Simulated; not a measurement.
# Rb (Fm-3m, 1 atom in the cell): heat capacity C_V against temperature, fitted and tested on a withheld row

This is not the structure that Rb takes at ambient pressure and room temperature (bcc); it is a model or a phase of other conditions.

System: Rb (Fm-3m, 1 atom in the cell), 1 Rb in the cell. Cell as run: a = 4.965, b = 4.965, c = 4.965 Å, angles 60.0, 60.0, 60.0°, 1 atoms. From the study “Rb (Fm-3m, 1 atom in the cell): phonons and vibrational spectra”.

Method: DFT PBEsol, scalar-relativistic, plane waves, PseudoDojo norm-conserving pseudopotentials. Settings shared by all rows: cutoff 625.862 eV, 12×12×12 k-mesh, 4×4×4 q-mesh, Methfessel-Paxton occupations, smearing width 0.15 eV. The program's warnings: eigensolver not converged. A phonon run warned that its eigensolver left some bands unconverged in a pass. These are harmonic frequencies at zero temperature: anharmonic shifts, linewidths and thermal expansion are left out.

Harmonic thermodynamic functions per atom, from the density of states. Interpolated from a 4×4×4 q mesh.

Computed values, one withheld:

```csv
temperature (K),heat capacity C_V (J/mol-atom/K)
0,0.00
50,23.08
100,24.45
200,?
300,24.88
400,24.91
500,24.92
600,24.92
700,24.93
800,24.93
900,24.93
1000,24.93
```

Fit the rows given and predict the heat capacity C_V at temperature = 200 K.

**Law.** At high temperature the harmonic heat capacity approaches 3R as C_V = 3R (1 − Θ²/20T² + b/T⁴), a parabola in 1/T², with Θ the second-moment Debye temperature. Only rows above 0.85 × 3R are used. In symbols, C_V = c0 + c1 w + c2 w², w = 10⁴/T², with heat capacity C_V in J/mol-atom/K.

**Fit.** Least squares on 10 rows gives c0 = 24.9373, c1 = -0.49494 and c2 = 0.0076553.

```csv
temperature (K),w,computed,fit,computed − fit
50,4,23.08,23.080,0.000
100,1,24.45,24.450,0.000
300,0.11111,24.88,24.882,-0.002
400,0.0625,24.91,24.906,0.004
500,0.04,24.92,24.918,0.002
600,0.027778,24.92,24.924,-0.004
700,0.020408,24.93,24.927,0.003
800,0.015625,24.93,24.930,0.000
900,0.012346,24.93,24.931,-0.001
1000,0.01,24.93,24.932,-0.002
```

The intercept, 24.94, stands against 3R = 24.94 J/(mol K). From the linear term, Θ = √(−20 × 10⁴ c1 / c0) = 63 K.

**Prediction.** At temperature = 200 K, w = 0.25, so the law predicts 24.814 J/mol-atom/K. The computed value is 24.82 J/mol-atom/K, within one unit of its last digit of the prediction. The row lies between fitted rows, so this is an interpolation. The miss is of the size of the rounding of the printed values.

The run (DFPT phonons, PBEsol, Rb, 1 atom, k-mesh 12×12×12, cutoff 625.9 eV, q-mesh 4×4×4) took 96 s on 4 threads of Arm Neoverse V2, shared host.

[Logs are printed without paths, hosts, clocks, repeated set-up lines and the standing remarks that a program may print on its own settings, such as how far it seeks lower states.]

[Hosts, paths, dates, database ids (printed as entryN), source tags and the programs' standing remarks are cut or masked in the printed files.]
